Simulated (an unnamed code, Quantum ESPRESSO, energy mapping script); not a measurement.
# MnSe: energy mapping under PBE+U (3.6 eV), QE, GBRV, part 2 of 3

Aim: the exchange couplings of MnSe from the energies of a few collinear orders, and the ordering temperature that they give.

PBE with U = 3.6 eV on Mn d, ortho-atomic projectors; plane waves, U on orthogonalised atomic orbitals unless named otherwise, collinear spin, no spin–orbit coupling.

So far. Step 3 (Order 1: parallel, cell A of 4 atoms): The run ends ferromagnetic.

The database entry behind the starting cell is an old determination (1938), so it need not match the best structure at ambient conditions.

## Step 4: Run 2 (compensated +−; cell A, 4 atoms)

Level of this step: PBE with U = 3.6 eV on Mn d, ortho-atomic projectors, GBRV potentials (Quantum ESPRESSO).

This order reverses 6 of the 12 neighbours at 4.12 Å, 6 of the 6 neighbours at 5.82 Å and 12 of the 24 neighbours at 7.13 Å, counted for an average magnetic atom.

pw.in reads:

```
&control
  calculation = 'scf'
  prefix = 'pw'
  outdir = './tmp/'
  pseudo_dir = './pseudo/'
  verbosity = 'low'
/
&system
  ibrav = 0
  nat = 4
  ntyp = 3
  ecutwfc = 45
  ecutrho = 360
  nbnd = 33
  occupations = 'smearing'
  smearing = 'fd'
  degauss = 0.00367493
  nspin = 2
  starting_magnetization(1) = 0.3000
  starting_magnetization(2) = -0.3000
/
&electrons
  conv_thr = 1.0e-08
  electron_maxstep = 120
  mixing_beta = 0.3
  mixing_mode = 'plain'
/
ATOMIC_SPECIES
  Mn1 54.9380 Mn.upf
  Mn2 54.9380 Mn.upf
  Se 78.9710 Se.upf
CELL_PARAMETERS angstrom
  0.00000000 -2.91000000 -2.91000000
  -2.91000000 0.00000000 -2.91000000
  2.91000000 2.91000000 -5.82000000
ATOMIC_POSITIONS crystal
  Mn1 0.50000000 0.50000000 0.50000000
  Mn2 0.00000000 0.00000000 0.00000000
  Se 0.12500000 0.12500000 0.62500000
  Se 0.62500000 0.62500000 0.12500000
K_POINTS automatic
  7 7 7 0 0 0
HUBBARD {ortho-atomic}
U Mn1-3d 3.6
U Mn2-3d 3.6
```

Command:

```console
$ OMP_NUM_THREADS=1 mpirun -n 4 pw.x -nk 4 -in pw.in > pw.out
```

The log of the run:

```text
[banner, memory and clock lines left out]
Program PWSCF v.7.5 starts
[...]
unit-cell volume          =     665.1745 (a.u.)^3
     number of atoms/cell      =            4
[...]
number of electrons       =        42.00
     number of Kohn-Sham states=           33
     kinetic-energy cutoff     =      45.0000  Ry
     charge density cutoff     =     360.0000  Ry
     scf convergence threshold =      1.0E-08
[...]
Exchange-correlation= SLA  PW   PBE  PBE
[...]
Hubbard projectors: ortho-atomic
     Hubbard parameters of DFT+U (Dudarev formulation) in eV:
[...]
atomic species   magnetization
[...]
6 Sym. Ops. (no inversion) found
[...]
number of k points=    44  Fermi-Dirac smearing, width (Ry)=  0.0037
[...]
Number of occupied Hubbard levels =   10.0000
     Atomic wfc used for Hubbard projectors are orthogonalized
[...]
iteration #  1     ecut=    45.00 Ry     beta= 0.30
[...]
Number of occupied Hubbard levels =    9.9873
     total energy              =    -509.44390038 Ry
     estimated scf accuracy    <       0.98032969 Ry
     total magnetization       =    -0.00 Bohr mag/cell
     absolute magnetization    =     9.65 Bohr mag/cell
     iteration #  2     ecut=    45.00 Ry     beta= 0.30
[...]
total energy              =    -509.61848835 Ry
     estimated scf accuracy    <       0.04374020 Ry
     total magnetization       =    -0.00 Bohr mag/cell
     absolute magnetization    =     9.68 Bohr mag/cell
     iteration #  3     ecut=    45.00 Ry     beta= 0.30
[...]
total energy              =    -509.63491546 Ry
     estimated scf accuracy    <       0.01988512 Ry
     total magnetization       =    -0.00 Bohr mag/cell
     absolute magnetization    =     9.66 Bohr mag/cell
[...]
total energy              =    -509.63763270 Ry
[...]
iteration # 11     ecut=    45.00 Ry     beta= 0.30
[...]
total energy              =    -509.63763274 Ry
     estimated scf accuracy    <       0.00000006 Ry
     total magnetization       =    -0.00 Bohr mag/cell
     absolute magnetization    =     9.71 Bohr mag/cell
     iteration # 12     ecut=    45.00 Ry     beta= 0.30
[...]
Magnetic moment per site  (integrated on atomic sphere of radius R)
     atom   1 (R=0.253)  charge= 13.0734  magn=  4.3546
     atom   2 (R=0.253)  charge= 13.0737  magn= -4.3547
     atom   3 (R=0.253)  charge=  3.8925  magn=  0.0128
[...]
k = 0.0505 0.0505-0.0505 (  3396 PWs)   bands (ev):
[...]
13.8716
          k = 0.1010 0.1010-0.1010 (  3402 PWs)   bands (ev):
[...]
14.0173
          k = 0.1515 0.1515-0.1515 (  3390 PWs)   bands (ev):
[...]
k =-0.1515 0.0505-0.0505 (  3422 PWs)   bands (ev):
[...]
k =-0.1010 0.1010-0.1010 (  3419 PWs)   bands (ev):
[...]
k =-0.0505 0.1515-0.1515 (  3410 PWs)   bands (ev):
[...]
k = 0.0000 0.2020-0.2020 (  3399 PWs)   bands (ev):
[...]
k =-0.3030-0.1010 0.1010 (  3399 PWs)   bands (ev):
[...]
k =-0.2525-0.0505 0.0505 (  3387 PWs)   bands (ev):
[...]
k =-0.2020-0.0000 0.0000 (  3416 PWs)   bands (ev):
[...]
[... cut ...]
[...]
k =-0.6061-0.0000 0.0000 (  3409 PWs)   bands (ev):
[...]
k =-0.2525-0.0505-0.1515 (  3387 PWs)   bands (ev):
[...]
k =-0.4041-0.2020 0.0000 (  3392 PWs)   bands (ev):
[...]
k =-0.3030 0.1010-0.3030 (  3380 PWs)   bands (ev):
[...]
k =-0.2525 0.1515-0.3536 (  3379 PWs)   bands (ev):
[...]
k =-0.5556-0.1515-0.0505 (  3384 PWs)   bands (ev):
[...]
k =-0.5051-0.1010-0.1010 (  3395 PWs)   bands (ev):
[...]
k =-0.4546-0.0505-0.1515 (  3386 PWs)   bands (ev):
[...]
k = 0.5051-0.3030 0.1010 (  3387 PWs)   bands (ev):
[...]
k = 0.6061-0.2020 0.0000 (  3387 PWs)   bands (ev):
[...]
k = 0.6566-0.1515-0.0505 (  3399 PWs)   bands (ev):
[...]
k = 0.3536-0.4546 0.2525 (  3390 PWs)   bands (ev):
[...]
k = 0.5556-0.4546 0.0505 (  3390 PWs)   bands (ev):
[...]
k = 0.6061-0.4041 0.0000 (  3386 PWs)   bands (ev):
[...]
k = 0.6566-0.3536-0.0505 (  3400 PWs)   bands (ev):
[...]
14.7880
          k = 0.4546-0.5556 0.1515 (  3381 PWs)   bands (ev):
[...]
2.7161   3.6328   4.2062   4.6066   4.8757   8.6272   9.0391   9.3645
     9.6805   9.9353  11.4440  11.6779  12.6123  13.4250  14.1479  14.7777
    15.4180
     the Fermi energy is     7.3392 ev
!    total energy              =    -509.63763279 Ry
     estimated scf accuracy    <          1.1E-09 Ry
     smearing contrib. (-TS)   =      -0.00000000 Ry
     internal energy E=F+TS    =    -509.63763279 Ry
     The total energy is F=E-TS. E is the sum of the following terms:
     one-electron contribution =    -326.62143398 Ry
     hartree contribution      =     173.72245537 Ry
     xc contribution           =    -112.96950555 Ry
     ewald contribution        =    -243.85749284 Ry
     Hubbard energy            =       0.08834421 Ry
     total magnetization       =    -0.00 Bohr mag/cell
     absolute magnetization    =     9.71 Bohr mag/cell
     convergence has been achieved in  12 iterations
```

Spin moment in the sphere by atom:

```csv
atom,spin moment in the sphere (μB)
Mn1,4.35
Mn2,-4.35
Se3,0.01
Se4,-0.01
```

The run ends antiferromagnetic, 69.95 meV a magnetic atom below the parallel order of its cell.

## Step 5: Parallel start in cell B (4 atoms)

A new cell needs its own zero of energy.

This run holds the same structure in another cell (c 7.128 → 5.820 Å, α 73.2 → 90.0°, β 73.2 → 90.0°, γ 60.0 → 90.0°).

pw.in reads:

```
&control
  calculation = 'scf'
  prefix = 'pw'
  outdir = './tmp/'
  pseudo_dir = './pseudo/'
  verbosity = 'low'
/
&system
  ibrav = 0
  nat = 4
  ntyp = 2
  ecutwfc = 45
  ecutrho = 360
  nbnd = 38
  occupations = 'smearing'
  smearing = 'fd'
  degauss = 0.00367493
  nspin = 2
  starting_magnetization(1) = 0.3000
/
&electrons
  conv_thr = 1.0e-08
  electron_maxstep = 120
  mixing_beta = 0.3
  mixing_mode = 'plain'
/
ATOMIC_SPECIES
  Mn 54.9380 Mn.upf
  Se 78.9710 Se.upf
CELL_PARAMETERS angstrom
  0.00000000 -2.91000000 -2.91000000
  0.00000000 2.91000000 -2.91000000
  5.82000000 0.00000000 0.00000000
ATOMIC_POSITIONS crystal
  Mn 0.50000000 0.50000000 0.50000000
  Mn 0.00000000 0.00000000 0.00000000
  Se 0.00000000 0.50000000 0.75000000
  Se 0.50000000 0.00000000 0.25000000
K_POINTS automatic
  6 6 4 0 0 0
HUBBARD {ortho-atomic}
U Mn-3d 3.6
```

The log of the run:

```text
[banner, memory and clock lines left out]
Program PWSCF v.7.5 starts
[...]
unit-cell volume          =     665.1745 (a.u.)^3
     number of atoms/cell      =            4
[...]
number of electrons       =        42.00
     number of Kohn-Sham states=           38
     kinetic-energy cutoff     =      45.0000  Ry
     charge density cutoff     =     360.0000  Ry
[...]
The total energy is F=E-TS. E is the sum of the following terms:
     one-electron contribution =    -326.49357562 Ry
     hartree contribution      =     173.63898205 Ry
     xc contribution           =    -112.99280471 Ry
     ewald contribution        =    -243.85749284 Ry
     Hubbard energy            =       0.07761994 Ry
     total magnetization       =    10.00 Bohr mag/cell
     absolute magnetization    =    10.00 Bohr mag/cell
     convergence has been achieved in  11 iterations
[key lines of the parts left out:]
!    total energy              =    -509.62727147 Ry
the Fermi energy is     7.4175 ev
```

The run ends ferromagnetic. For each magnetic atom its energy differs from the parallel run of the first cell by 0.54 meV, an error that one common reference would have brought in.

## Step 6: Run 4 (compensated +−; cell B, 4 atoms)

This order reverses 8 of the 12 neighbours at 4.12 Å, 0 of the 6 neighbours at 5.82 Å and 16 of the 24 neighbours at 7.13 Å, counted for an average magnetic atom.

pw.in, as its differences from that of step 5:

```diff
@@ -10,6 +10,6 @@
   nat = 4
-  ntyp = 2
+  ntyp = 3
   ecutwfc = 45
   ecutrho = 360
-  nbnd = 38
+  nbnd = 33
   occupations = 'smearing'
@@ -19,2 +19,3 @@
   starting_magnetization(1) = 0.3000
+  starting_magnetization(2) = -0.3000
 /
@@ -27,3 +28,4 @@
 ATOMIC_SPECIES
-  Mn 54.9380 Mn.upf
+  Mn1 54.9380 Mn.upf
+  Mn2 54.9380 Mn.upf
   Se 78.9710 Se.upf
@@ -34,4 +36,4 @@
 ATOMIC_POSITIONS crystal
-  Mn 0.50000000 0.50000000 0.50000000
-  Mn 0.00000000 0.00000000 0.00000000
+  Mn1 0.50000000 0.50000000 0.50000000
+  Mn2 0.00000000 0.00000000 0.00000000
   Se 0.00000000 0.50000000 0.75000000
@@ -41,2 +43,3 @@
 HUBBARD {ortho-atomic}
-U Mn-3d 3.6
+U Mn1-3d 3.6
+U Mn2-3d 3.6
```

The log of the run:

```text
[banner, memory and clock lines left out]
Program PWSCF v.7.5 starts
[...]
unit-cell volume          =     665.1745 (a.u.)^3
     number of atoms/cell      =            4
[...]
number of electrons       =        42.00
     number of Kohn-Sham states=           33
     kinetic-energy cutoff     =      45.0000  Ry
     charge density cutoff     =     360.0000  Ry
[...]
The total energy is F=E-TS. E is the sum of the following terms:
     one-electron contribution =    -326.66129464 Ry
     hartree contribution      =     173.74971228 Ry
     xc contribution           =    -112.96305677 Ry
     ewald contribution        =    -243.85749284 Ry
     Hubbard energy            =       0.09148547 Ry
     total magnetization       =     0.00 Bohr mag/cell
     absolute magnetization    =     9.64 Bohr mag/cell
     convergence has been achieved in  12 iterations
[key lines of the parts left out:]
!    total energy              =    -509.64064650 Ry
the Fermi energy is     7.0055 ev
```

The run ends antiferromagnetic, 90.99 meV a magnetic atom below the parallel order of its cell.

## Step 7: Run 5 (parallel; cell C, 6 atoms)

The parallel order again, as the reference for this cell.

pw.in reads:

```
&control
  calculation = 'scf'
  prefix = 'pw'
  outdir = './tmp/'
  pseudo_dir = './pseudo/'
  verbosity = 'low'
/
&system
  ibrav = 0
  nat = 6
  ntyp = 2
  ecutwfc = 45
  ecutrho = 360
  nbnd = 54
  occupations = 'smearing'
  smearing = 'fd'
  degauss = 0.00367493
  nspin = 2
  starting_magnetization(1) = 0.3000
/
&electrons
  conv_thr = 1.5e-08
  electron_maxstep = 120
  mixing_beta = 0.3
  mixing_mode = 'plain'
/
ATOMIC_SPECIES
  Mn 54.9380 Mn.upf
  Se 78.9710 Se.upf
CELL_PARAMETERS angstrom
  0.00000000 2.91000000 2.91000000
  0.00000000 2.91000000 -2.91000000
  -8.73000000 -2.91000000 0.00000000
ATOMIC_POSITIONS crystal
  Mn 0.00000000 0.00000000 0.00000000
  Mn 0.33333333 0.33333333 0.66666667
  Mn 0.66666667 0.66666667 0.33333333
  Se 0.41666667 0.91666667 0.83333333
  Se 0.75000000 0.25000000 0.50000000
  Se 0.08333333 0.58333333 0.16666667
K_POINTS automatic
  6 6 6 0 0 0
HUBBARD {ortho-atomic}
U Mn-3d 3.6
```

The log of the run:

```text
[banner, memory and clock lines left out]
Program PWSCF v.7.5 starts
[...]
unit-cell volume          =     997.7617 (a.u.)^3
     number of atoms/cell      =            6
[...]
number of electrons       =        63.00
     number of Kohn-Sham states=           54
     kinetic-energy cutoff     =      45.0000  Ry
     charge density cutoff     =     360.0000  Ry
[...]
The total energy is F=E-TS. E is the sum of the following terms:
     one-electron contribution =    -489.73858802 Ry
     hartree contribution      =     260.45627081 Ry
     xc contribution           =    -169.48882582 Ry
     ewald contribution        =    -365.78623925 Ry
     Hubbard energy            =       0.11643937 Ry
     total magnetization       =    15.00 Bohr mag/cell
     absolute magnetization    =    15.00 Bohr mag/cell
     convergence has been achieved in  11 iterations
[key lines of the parts left out:]
!    total energy              =    -764.44094315 Ry
the Fermi energy is     7.4205 ev
```

The run ends ferromagnetic. For each magnetic atom its energy differs from the parallel run of the first cell by 0.37 meV, an error that one common reference would have brought in.

## Step 8: Uncompensated ++− start in cell C (6 atoms)

This order reverses 5.33 of the 12 neighbours at 4.12 Å, 1.33 of the 6 neighbours at 5.82 Å and 16 of the 24 neighbours at 7.13 Å, counted for an average magnetic atom.

pw.in, as its differences from that of step 7:

```diff
@@ -10,6 +10,6 @@
   nat = 6
-  ntyp = 2
+  ntyp = 3
   ecutwfc = 45
   ecutrho = 360
-  nbnd = 54
+  nbnd = 49
   occupations = 'smearing'
@@ -19,2 +19,3 @@
   starting_magnetization(1) = 0.3000
+  starting_magnetization(2) = -0.3000
 /
@@ -27,3 +28,4 @@
 ATOMIC_SPECIES
-  Mn 54.9380 Mn.upf
+  Mn1 54.9380 Mn.upf
+  Mn2 54.9380 Mn.upf
   Se 78.9710 Se.upf
@@ -34,5 +36,5 @@
 ATOMIC_POSITIONS crystal
-  Mn 0.00000000 0.00000000 0.00000000
-  Mn 0.33333333 0.33333333 0.66666667
-  Mn 0.66666667 0.66666667 0.33333333
+  Mn1 0.00000000 0.00000000 0.00000000
+  Mn1 0.33333333 0.33333333 0.66666667
+  Mn2 0.66666667 0.66666667 0.33333333
   Se 0.41666667 0.91666667 0.83333333
@@ -43,2 +45,3 @@
 HUBBARD {ortho-atomic}
-U Mn-3d 3.6
+U Mn1-3d 3.6
+U Mn2-3d 3.6
```

The log of the run:

```text
[banner, memory and clock lines left out]
Program PWSCF v.7.5 starts
[...]
unit-cell volume          =     997.7617 (a.u.)^3
     number of atoms/cell      =            6
[...]
number of electrons       =        63.00
     number of Kohn-Sham states=           49
     kinetic-energy cutoff     =      45.0000  Ry
     charge density cutoff     =     360.0000  Ry
[...]
The total energy is F=E-TS. E is the sum of the following terms:
     one-electron contribution =    -489.91817993 Ry
     hartree contribution      =     260.57617535 Ry
     xc contribution           =    -169.45760532 Ry
     ewald contribution        =    -365.78623925 Ry
     Hubbard energy            =       0.13106651 Ry
     total magnetization       =     5.00 Bohr mag/cell
     absolute magnetization    =    14.59 Bohr mag/cell
     convergence has been achieved in  12 iterations
[key lines of the parts left out:]
!    total energy              =    -764.45478264 Ry
the Fermi energy is     7.1946 ev
```

The run ends ferrimagnetic, 62.77 meV a magnetic atom below the parallel order of its cell.

## Step 9: Run 7 (parallel; cell D, 6 atoms)

A new cell needs its own zero of energy.

This run holds the same structure in another cell (b 4.115 → 5.820 Å, c 9.202 → 7.128 Å, α 102.9 → 114.1°, β 102.9 → 106.8°).

pw.in reads:

```
&control
  calculation = 'scf'
  prefix = 'pw'
  outdir = './tmp/'
  pseudo_dir = './pseudo/'
  verbosity = 'low'
/
&system
  ibrav = 0
  nat = 6
  ntyp = 2
  ecutwfc = 45
  ecutrho = 360
  nbnd = 54
  occupations = 'smearing'
  smearing = 'fd'
  degauss = 0.00367493
  nspin = 2
  starting_magnetization(1) = 0.3000
/
&electrons
  conv_thr = 1.5e-08
  electron_maxstep = 120
  mixing_beta = 0.3
  mixing_mode = 'plain'
/
ATOMIC_SPECIES
  Mn 54.9380 Mn.upf
  Se 78.9710 Se.upf
CELL_PARAMETERS angstrom
  0.00000000 -2.91000000 -2.91000000
  -5.82000000 0.00000000 0.00000000
  2.91000000 5.82000000 -2.91000000
ATOMIC_POSITIONS crystal
  Mn 0.66666667 0.66666667 0.33333333
  Mn 0.33333333 0.33333333 0.66666667
  Mn 0.00000000 0.00000000 0.00000000
  Se 0.16666667 0.41666667 0.33333333
  Se 0.83333333 0.08333333 0.66666667
  Se 0.50000000 0.75000000 0.00000000
K_POINTS automatic
  6 6 6 0 0 0
HUBBARD {ortho-atomic}
U Mn-3d 3.6
```

The log of the run:

```text
[banner, memory and clock lines left out]
Program PWSCF v.7.5 starts
[...]
unit-cell volume          =     997.7617 (a.u.)^3
     number of atoms/cell      =            6
[...]
number of electrons       =        63.00
     number of Kohn-Sham states=           54
     kinetic-energy cutoff     =      45.0000  Ry
     charge density cutoff     =     360.0000  Ry
[...]
The total energy is F=E-TS. E is the sum of the following terms:
     one-electron contribution =    -489.73777765 Ry
     hartree contribution      =     260.45512031 Ry
     xc contribution           =    -169.48856536 Ry
     ewald contribution        =    -365.78623925 Ry
     Hubbard energy            =       0.11644079 Ry
     total magnetization       =    15.00 Bohr mag/cell
     absolute magnetization    =    15.00 Bohr mag/cell
     convergence has been achieved in  11 iterations
[key lines of the parts left out:]
!    total energy              =    -764.44102140 Ry
the Fermi energy is     7.4201 ev
```

The run ends ferromagnetic. For each magnetic atom its energy differs from the parallel run of the first cell by 0.02 meV, an error that one common reference would have brought in.

[end of part 2 of 3]

[Logs and program files are shortened in this print: banners, set-up blocks, solver, clock and traceback lines can be left out without a mark of their own.]

[Logs are printed without paths, hosts, clocks, repeated set-up lines and the standing remarks that a program may print on its own settings, such as how far it seeks lower states.]

[Hosts, paths, dates, database ids (printed as entryN), source tags and the programs' standing remarks are cut or masked in the printed files.]

[Where a cell is said to come from a database of computed structures, the database is the Materials Project.]
